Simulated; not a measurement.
**Moving the knobs of a GW run on NaNbO3 (Lueshite)**

A base run on NaNbO3 (Lueshite), then changed inputs.

Program: an electronic-structure code. Level of theory: G0W0 on LDA, plane waves, PAW. Results are calculated unless marked as measured.

### Step 1. The starting structure

Symmetry: R3c, No. 161, trigonal system. The conventional cell has a = 5.486 Å, b = 5.486 Å, c = 13.730 Å, α = 90.00°, β = 90.00°, γ = 120.00°. Nearest to Na lie 6 O at 2.42 to 2.50 Å. Nb has 6 O at 1.89 to 2.10 Å nearest. Nearest to O lie 2 Nb at 1.89 to 2.10 Å and 2 Na at 2.42 to 2.50 Å. Farther neighbours and most contacts between anions are not listed.

Geometry: measured cell, ions relaxed with LDA. The runs that relaxed it are not among those shown. The default PAW set here is soft_2. Its files were made with PBE.

### Step 2. The base run: 4×4×4 mesh, 303 empty bands, screening to 108 eV

Now the one-shot GW correction: screening in the RPA, then the self-energy of the levels asked for.

input.yaml

```yaml
crystal:
  lattice:
    - [2.7428292764, 1.5835732211, 4.576709489]
    - [-2.7428292764, 1.5835732211, 4.576709489]
    - [0.0, -3.1671464421, 4.576709489]
  atoms:
    - { symbol: Na, position: [0.0019519153, 0.0019519153, 0.0019519153] }
    - { symbol: Na, position: [0.5019519153, 0.5019519153, 0.5019519153] }
    - { symbol: Nb, position: [0.7394924672, 0.7394924672, 0.7394924672] }
    - { symbol: Nb, position: [0.2394924672, 0.2394924672, 0.2394924672] }
    - { symbol: O, position: [0.9705623908, 0.4124732411, 0.5405199856] }
    - { symbol: O, position: [0.4124732411, 0.5405199856, 0.9705623908] }
    - { symbol: O, position: [0.5405199856, 0.9705623908, 0.4124732411] }
    - { symbol: O, position: [0.9124732411, 0.4705623908, 0.0405199856] }
    - { symbol: O, position: [0.0405199856, 0.9124732411, 0.4705623908] }
    - { symbol: O, position: [0.4705623908, 0.0405199856, 0.9124732411] }
kpoints:
  mp_grid: { grid: [4, 4, 4] }
hamiltonian:
  xc: lda
scf:
  occupations: { method: fixed }
gw:
  n_empty_bands: 303
  ecut_chi: 108
  qp_bands: [v3, c3]
  qp_kpoints: band_edges
  screening: { model: contour_deformation }
```

Started as:

```bash
> dft run input.yaml --threads 3 --pin off --max-ram 92160MiB --backend cuda --events-out ev --progress --plain --runs-dir out --devices 1 --max-vram 13GiB  # rebuilt from the run's record
```

Numbers of over 12 decimals in the logs are rounded to 6 here.

Output:

```text
GPUs: using 1 of 1 available (devices: 1).
Engine: dft, x86_64-unknown-linux-gnu
Pseudopotentials: kind: paw
Pseudopotential: Na, paw, valence charge 9, recommended cutoff 420 eV (normal), Na.paw
Pseudopotential: Nb, paw, valence charge 13, recommended cutoff 420 eV (normal), Nb.paw
Pseudopotential: O, paw, valence charge 6, recommended cutoff 420 eV (normal), O.paw
Functional definition: SPW92
  exchange = slater_x
  correlation = pw_c
device memory: the entry about to start is reckoned to put 2.7 GiB on a device that reports 47.2 GiB free (of which the cap on the GPU budget leaves the run 13.0 GiB)
GPU FFT provider: cuFFT
GPU libraries: cuBLAS 13.8.2, cuFFT 12.4.0, cuSOLVER 12.3.4
Crystal: 10 atoms, lattice volume = 119.273 Å³
Basis set: ecut = 420 eV, 2331 PW (Γ)
Bands: 50, of which v1, the nominal top of the filled ones, is band 40 counted from 1 (39 counted from 0)
Symmetry: 6 space group operations
Space group: R3c (ITA 161), of the structure as read, at distance tolerance 4.9e-5 Å
k-points: 13 of 64 (time reversal used)
Non-local potential: Na, projectors of the file, l = 0: 3, l = 1: 2, l = 2: 1
Non-local potential: Nb, projectors of the file, l = 0: 3, l = 1: 2, l = 2: 2, l = 3: 1
Non-local potential: O, projectors of the file, l = 0: 2, l = 1: 2, l = 2: 1
PAW form: soft (Blöchl's): semilocal exchange-correlation on the pseudo side does not see the compensation charge
PAW frozen core: Na, regenerated for the run's functional, and the local potential with it (the file was generated under x = pbe(κ = 0.804, μ = 0.219515), c = pbe(β = 0.066725))
PAW frozen core: Nb, regenerated for the run's functional, and the local potential with it (the file was generated under x = pbe(κ = 0.804, μ = 0.219515), c = pbe(β = 0.066725))
PAW frozen core: O, regenerated for the run's functional, and the local potential with it (the file was generated under x = pbe(κ = 0.804, μ = 0.219515), c = pbe(β = 0.066725))
PAW one-centre angular grid: Na, 110 points (default); XC on 64 Gauss nodes
PAW one-centre angular grid: Nb, 590 points (default); XC on 64 Gauss nodes
PAW one-centre angular grid: O, 110 points (default); XC on 64 Gauss nodes
Initial density: superposition of atomic densities (neutral atoms: chi_scale 0, normalization atom), corrected by the library's trained network
Initial wavefunctions: pseudopotential atomic-orbital guess
GPU buffer pool allocated for 64000 grid points (all kernels)
GPU transforms: local potential and band sums: pruned to the plane-wave sphere, on 40×40×40
Functional: x = slater, c = lda
SCF iter   1: F=—  HF=-15160.663915 eV  |F-HF|=—  |Δ(HF+E_count)|=         —  Δρ=1.90e-2  dr2=3.89e-1  ethr=1.77e-3  ⟨swp⟩=5.0  Hψ=2265  notcnv=0  defer=98
[...]
NSCF: frozen V_eff on 1 k-points
SCF converged after 7 iterations
Free energy (F): -15160.569184 eV
Harris-Foulkes:  -15160.569184 eV  (|F-HF|=1.04e-8)
Internal energy: -15160.569184 eV  (E = F + TS)
E sigma→0 (E₀):  -15160.569184 eV
Fermi energy:    6.995906 eV
--- Per-component energies (eV) ---
  E_band       = -740.094834
  E_kinetic    = 2077.016731
  E_local      = -6151.738955  (includes V_loc(G=0)·N_el)
  E_nonlocal   = 769.912664
  E_hartree    = 2084.367206
  E_xc         = -861.199857
  E_vxc        = -1085.185627  (∫ρ·V_xc dr)
  E_paw        = -7298.695305  (= ΣΔE_a)
  E_vpaw       = -518.839034  (= ΣTr[D̂ρ^β])
  E_aug_tail   = 0.014830  (compensation charges beyond the density's cutoff)
  E_ewald      = -5781.961197
  E_core_change = 1.714698  (= ΣΔE_core)
  E_smearing   = -0.000000  (= −TS)
  E_closure    = -0.000000  (closes the sum)
  Σ components = -15160.569184   (vs F -15160.569184, Δ=0.00e0)
--- Band table (eV; the first three rows and the last of 13) ---
  k-point 0: bands = [... 36 lower, 6.1984, 6.8897, 6.9958, 6.9958, 9.7189, 9.7189, 10.0764, 12.3634, ... 6 higher]
  k-point 1: bands = [... 36 lower, 6.2442, 6.7565, 6.8516, 6.8815, 10.0265, 10.2005, 10.4102, 11.9649, ... 6 higher]
  k-point 2: bands = [... 36 lower, 6.4624, 6.4624, 6.5718, 6.5718, 10.8468, 10.8468, 11.3444, 11.3444, ... 6 higher]
  k-point 12: bands = [... 36 lower, 6.3502, 6.3502, 6.5219, 6.5219, 11.1451, 11.1451, 11.4269, 11.4269, ... 6 higher]
--- G₀W₀: contour deformation, 6 samples at zero and on the imaginary axis and 2 off it, 64 q-points, 303 empty bands' worth ---
  eigenvalues of the whole cell's RPA ε∞ on this k-mesh (on a slab, of 1 + 4πα/V) = 5.0459, 5.3308, 5.3308; static W/v taken at q = 0 is 0.191001
  bands read: the sum over 343 bands ends inside a degenerate multiplet in 5 slots, whose members it reads at an even weight; the widest, k=0: bands 343 to 344 (counted from 1) at 1/2 each
  gw.qp_kpoints: band_edges: 13 of 13 stored k-points solved, in 1 pass; an edge of the gap read off the rows below is read off those points alone
    ik  band        ε_KS         Σx   Σc(E_QP)       V_xc       Z   E_QP_lin       E_QP  E_QP is
     0    38      6.8897   -25.7720     4.6675   -20.8400  0.7255     6.6240     6.6253  root
     0    39      6.9958   -25.7105     4.6181   -20.8410  0.7249     6.7432     6.7443  root
     0    40      6.9958   -25.7105     4.6181   -20.8410  0.7249     6.7432     6.7443  root
     0    41      9.7189   -13.5241    -4.6010   -19.3919  0.7762    11.0081    10.9856  root
     0    42      9.7189   -13.5241    -4.6010   -19.3919  0.7762    11.0081    10.9856  root
     0    43     10.0764   -13.9302    -4.5630   -19.7493  0.7703    11.3565    11.3325  root
     1    38      6.7565   -25.6063     4.6356   -20.7016  0.7240     6.4861     6.4874  root
     1    39      6.8516   -25.6032     4.6311   -20.7051  0.7239     6.5833     6.5846  root
[...]
12    40      6.5219   -25.4658     4.7164   -20.4484  0.7211     6.2191     6.2209  root
    12    41     11.1451   -13.3957    -5.2500   -19.9445  0.7580    12.4777    12.4440  root
    12    42     11.1451   -13.3957    -5.2500   -19.9445  0.7580    12.4777    12.4440  root
    12    43     11.4269   -14.3813    -5.2010   -20.9322  0.7489    12.8166    12.7769  root
```

The job ended after 31 s (1 × NVIDIA H100 80GB HBM3 (shared by 6 runs) with 3 threads of AMD EPYC 7R13 (Zen 3), shared host; peak memory 1.5 GiB; 53 s of CPU time).

Numbers from this step:

| Quantity | Value |
| --- | --- |
| bands summed | 343 |
| RPA ε∞ on this mesh (eigenvalues) | 5.046, 5.331, 5.331 |
| plane waves in the screening matrix | 313 |
| q-points in the mesh | 64 |
| G0W0 gap on the mesh | 4.241 eV |
| k of the valence top | 0, 0, 0 |
| k of the conduction bottom | 0, 0, 0 |
| starting gap on the mesh | 2.723 eV |
| Z at the valence top | 0.7249 |
| Z at the conduction bottom | 0.7762 |
| least direct G0W0 gap on the computed points | 4.241 eV |

The gap on the mesh goes from 2.72 eV to 4.24 eV, a correction of +1.52 eV. Between the two edge states, bare exchange in place of the xc potential would open the gap by 10.74 eV, and correlation takes back 9.22 eV.

### Step 3. Variant: all filled levels at the zone centre

input.yaml, as its differences from that of step 2:

```diff
@@ -23,6 +23,6 @@
 gw:
-  n_empty_bands: 303
-  ecut_chi: 108
-  qp_bands: [v3, c3]
-  qp_kpoints: band_edges
+  n_empty_bands: 270
+  ecut_chi: 100
+  qp_bands: [lowest, c2]
+  qp_kpoints: [[0, 0, 0]]
   screening: { model: contour_deformation }
```

Output:

```text
GPUs: using 1 of 1 available (devices: 1).
[...]
GPU FFT provider: cuFFT
GPU libraries: cuBLAS 13.8.2, cuFFT 12.4.0, cuSOLVER 12.3.4
Crystal: 10 atoms, lattice volume = 119.273 Å³
Basis set: ecut = 420 eV, 2331 PW (Γ)
Bands: 50, of which v1, the nominal top of the filled ones, is band 40 counted from 1 (39 counted from 0)
[... 1 set-up line as in the run before ...]
[...]
k-points: 13 of 64 (time reversal used)
[...]
GPU buffer pool allocated for 64000 grid points (all kernels)
[...]
SCF iter   1: F=—  HF=-15160.663915 eV  |F-HF|=—  |Δ(HF+E_count)|=         —  Δρ=1.90e-2  dr2=3.89e-1  ethr=1.77e-3  ⟨swp⟩=5.0  Hψ=2265  notcnv=0  defer=98
[...]
SCF iter   7: F=-15160.569184 eV  HF=-15160.569184 eV  |F-HF|=1.04e-8  |Δ(HF+E_count)|=   3.72e-7  Δρ=5.41e-6  dr2=4.31e-8  ethr=1.25e-10  ⟨swp⟩=8.1  Hψ=2650  notcnv=0
SCF 1 converged in 7 iterations: F = -15160.569184 eV  dr2 = 4.31e-8
[...]
NSCF: frozen V_eff on 13 k-points
[...]
G₀W₀ screening: q 1/13
[... further progress lines ...]
[...]
SCF converged after 7 iterations
Free energy (F): -15160.569184 eV
[...]
Internal energy: -15160.569184 eV  (E = F + TS)
E sigma→0 (E₀):  -15160.569184 eV
Fermi energy:    6.995906 eV
[...]
--- Band table (eV; the first three rows and the last of 13) ---
  k-point 0: bands = [... 36 lower, 6.1984, 6.8897, 6.9958, 6.9958, 9.7189, 9.7189, 10.0764, 12.3634, ... 6 higher]
  k-point 1: bands = [... 36 lower, 6.2442, 6.7565, 6.8516, 6.8815, 10.0265, 10.2005, 10.4102, 11.9649, ... 6 higher]
  k-point 2: bands = [... 36 lower, 6.4624, 6.4624, 6.5718, 6.5718, 10.8468, 10.8468, 11.3444, 11.3444, ... 6 higher]
  k-point 12: bands = [... 36 lower, 6.3502, 6.3502, 6.5219, 6.5219, 11.1451, 11.1451, 11.4269, 11.4269, ... 6 higher]
[...]
`?` marks the rows in doubt; gw_qp.tsv's column doubts and the gw_qp event give each row's grounds
[...]
0     1    -47.1670   -44.8976    13.5312   -30.2662  0.6312   -48.3302   -48.2672  root
     0     2    -47.1578   -44.9029    13.5202   -30.2816  0.6286   -48.3214   -48.2589  root
     0     3    -41.3929   -53.5835    10.9884   -33.2582  0.7720   -51.3467   -50.7299  root ?
     0     4    -41.3916   -53.5877    10.9890   -33.2620  0.7719   -51.3443   -50.7283  root ?
     0     5    -23.5527   -36.2493     8.3903   -26.8843  0.7696   -24.4861   -24.5274  root
     0     6    -23.5527   -36.2493     8.3903   -26.8843  0.7696   -24.4861   -24.5274  root
     0     7    -23.4926   -36.1905     8.3256   -26.9092  0.7542   -24.4267   -24.4484  root
     0     8    -23.4100   -36.2996     8.1412   -27.1016  0.7871   -24.4681   -24.4667  root
     0     9    -23.4100   -36.2996     8.1412   -27.1016  0.7871   -24.4681   -24.4667  root
     0    10    -23.3456   -36.2408     8.0727   -27.1358  0.7634   -24.3830   -24.3779  root
     0    11    -13.9421   -44.9337     8.0337   -31.9703  0.8009   -19.4672   -18.8718  root ?
     0    12    -13.9337   -44.9142     8.0646   -31.9396  0.7988   -19.4214   -18.8437  root ?
     0    13    -13.9337   -44.9142     8.0646   -31.9396  0.7988   -19.4214   -18.8437  root ?
     0    14    -13.9229   -45.0175     8.0321   -32.0482  0.7992   -19.4444   -18.8600  root ?
     0    15    -13.9106   -45.0248     8.0534   -32.0460  0.7992   -19.4222   -18.8360  root ?
     0    16    -13.9106   -45.0248     8.0534   -32.0460  0.7992   -19.4222   -18.8360  root ?
[...]
0    39      6.9958   -25.7105     4.6550   -20.8410  0.7257     6.7804     6.7812  root
     0    40      6.9958   -25.7105     4.6550   -20.8410  0.7257     6.7804     6.7812  root
     0    41      9.7189   -13.5241    -4.5657   -19.3919  0.7767    11.0447    11.0209  root
     0    42      9.7189   -13.5241    -4.5657   -19.3919  0.7767    11.0447    11.0209  root
```

The job ended after 23 s (1 × NVIDIA H100 80GB HBM3 (shared by 6 runs) with 3 threads; peak memory 1.4 GiB; 22 s of CPU time).

Absolute levels on the run's own zero. QP, by row, the first 40 of 42 rows:

| k index | band | KS (eV) | Sigma_x (eV) | Sigma_c (eV) | Vxc (eV) | Z | QP linearised (eV) | QP (eV) | source | doubts |
| --- | --- | --- | --- | --- | --- | --- | --- | --- | --- | --- |
| 0 | 1 | -47.17 | -44.9 | 13.53 | -30.27 | 0.6312 | -48.33 | -48.27 | root |  |
| 0 | 2 | -47.16 | -44.9 | 13.52 | -30.28 | 0.6286 | -48.32 | -48.26 | root |  |
| 0 | 3 | -41.39 | -53.58 | 10.99 | -33.26 | 0.772 | -51.35 | -50.73 | root | energies_apart |
| 0 | 4 | -41.39 | -53.59 | 10.99 | -33.26 | 0.7719 | -51.34 | -50.73 | root | energies_apart |
| 0 | 5 | -23.55 | -36.25 | 8.39 | -26.88 | 0.7696 | -24.49 | -24.53 | root |  |
| 0 | 6 | -23.55 | -36.25 | 8.39 | -26.88 | 0.7696 | -24.49 | -24.53 | root |  |
| 0 | 7 | -23.49 | -36.19 | 8.326 | -26.91 | 0.7542 | -24.43 | -24.45 | root |  |
| 0 | 8 | -23.41 | -36.3 | 8.141 | -27.1 | 0.7871 | -24.47 | -24.47 | root |  |
| 0 | 9 | -23.41 | -36.3 | 8.141 | -27.1 | 0.7871 | -24.47 | -24.47 | root |  |
| 0 | 10 | -23.35 | -36.24 | 8.073 | -27.14 | 0.7634 | -24.38 | -24.38 | root |  |
| 0 | 11 | -13.94 | -44.93 | 8.034 | -31.97 | 0.8009 | -19.47 | -18.87 | root | energies_apart |
| 0 | 12 | -13.93 | -44.91 | 8.065 | -31.94 | 0.7988 | -19.42 | -18.84 | root | energies_apart |
| 0 | 13 | -13.93 | -44.91 | 8.065 | -31.94 | 0.7988 | -19.42 | -18.84 | root | energies_apart |
| 0 | 14 | -13.92 | -45.02 | 8.032 | -32.05 | 0.7992 | -19.44 | -18.86 | root | energies_apart |
| 0 | 15 | -13.91 | -45.02 | 8.053 | -32.05 | 0.7992 | -19.42 | -18.84 | root | energies_apart |
| 0 | 16 | -13.91 | -45.02 | 8.053 | -32.05 | 0.7992 | -19.42 | -18.84 | root | energies_apart |
| 0 | 17 | -9.808 | -32.6 | 10.61 | -20.96 | 0.6006 | -10.88 | -10.83 | root |  |
| 0 | 18 | -9.174 | -33.35 | 10.39 | -21.85 | 0.6304 | -10.35 | -10.29 | root |  |
| 0 | 19 | -9.174 | -33.35 | 10.39 | -21.85 | 0.6304 | -10.35 | -10.29 | root |  |
| 0 | 20 | -8.173 | -33.83 | 9.835 | -22.74 | 0.6442 | -9.433 | -9.423 | root |  |
| 0 | 21 | -8.116 | -33.85 | 9.781 | -22.82 | 0.6459 | -9.378 | -9.368 | root |  |
| 0 | 22 | -8.116 | -33.85 | 9.781 | -22.82 | 0.6459 | -9.378 | -9.368 | root |  |
| 0 | 23 | 2.078 | -26.06 | 5.422 | -20.46 | 0.6816 | 1.902 | 1.903 | root |  |
| 0 | 24 | 2.078 | -26.06 | 5.422 | -20.46 | 0.6816 | 1.902 | 1.903 | root |  |
| 0 | 25 | 2.635 | -22.82 | 5.367 | -17.17 | 0.64 | 2.359 | 2.354 | root |  |
| 0 | 26 | 2.635 | -22.82 | 5.367 | -17.17 | 0.64 | 2.359 | 2.354 | root |  |
| 0 | 27 | 2.641 | -23.58 | 5.433 | -17.85 | 0.6497 | 2.345 | 2.34 | root |  |
| 0 | 28 | 3.005 | -24.69 | 5.456 | -18.89 | 0.6651 | 2.656 | 2.661 | root |  |
| 0 | 29 | 4.778 | -24.93 | 4.933 | -19.6 | 0.7106 | 4.381 | 4.386 | root |  |
| 0 | 30 | 4.778 | -24.93 | 4.933 | -19.6 | 0.7106 | 4.381 | 4.386 | root |  |
| 0 | 31 | 4.803 | -25.3 | 4.863 | -20.07 | 0.7158 | 4.439 | 4.442 | root |  |
| 0 | 32 | 5.894 | -24.71 | 4.489 | -19.94 | 0.7177 | 5.615 | 5.617 | root |  |
| 0 | 33 | 5.894 | -24.71 | 4.489 | -19.94 | 0.7177 | 5.615 | 5.617 | root |  |
| 0 | 34 | 5.934 | -24.79 | 4.186 | -20.38 | 0.7279 | 5.705 | 5.706 | root |  |
| 0 | 35 | 5.955 | -24.74 | 4.759 | -19.67 | 0.7163 | 5.642 | 5.644 | root |  |
| 0 | 36 | 6.198 | -26.14 | 4.537 | -21.4 | 0.7314 | 5.99 | 5.991 | root |  |
| 0 | 37 | 6.198 | -26.14 | 4.537 | -21.4 | 0.7314 | 5.99 | 5.991 | root |  |
| 0 | 38 | 6.89 | -25.77 | 4.703 | -20.84 | 0.7263 | 6.66 | 6.661 | root |  |
| 0 | 39 | 6.996 | -25.71 | 4.655 | -20.84 | 0.7257 | 6.78 | 6.781 | root |  |
| 0 | 40 | 6.996 | -25.71 | 4.655 | -20.84 | 0.7257 | 6.78 | 6.781 | root |  |

Against the base:

| setting | base | variant |
| --- | --- | --- |
| empty bands | 303 | 270 |
| screening cutoff (eV) | 108 | 100 |
| levels asked | v3 to c3 | lowest to c2 |
| points asked | band edges | [[0, 0, 0]] |

### Step 4. What came out

```
base                                 : 4.24 eV, 31 s
all filled levels at the zone centre : direct gap at the listed points 4.24 eV, 23 s
```

What this shows: All filled levels at the zone centre: only the listed points were computed; the least direct gap there is 4.24 eV, with empty bands, screening cutoff, levels asked and points asked changed against the base. All runs here use a coarse mesh and modest cutoffs; they test settings and are not final values. The many-body steps are scalar-relativistic: spin-orbit coupling is not in them.

[Paths, hosts, dates, memory and timing lines, banners, echoed tables and standing remarks are left out of the program output.]

[Logs are printed without paths, hosts, clocks, repeated set-up lines and the standing remarks that a program may print on its own settings, such as how far it seeks lower states.]

[Runs of the session that timed out or met a known fault of the program may be left out.]

[Cells called generated may have been cut or substituted from an entry of the Crystallography Open Database or the Materials Project.]

[Hosts, paths, dates, database ids (printed as entryN), source tags and the programs' standing remarks are cut or masked in the printed files.]
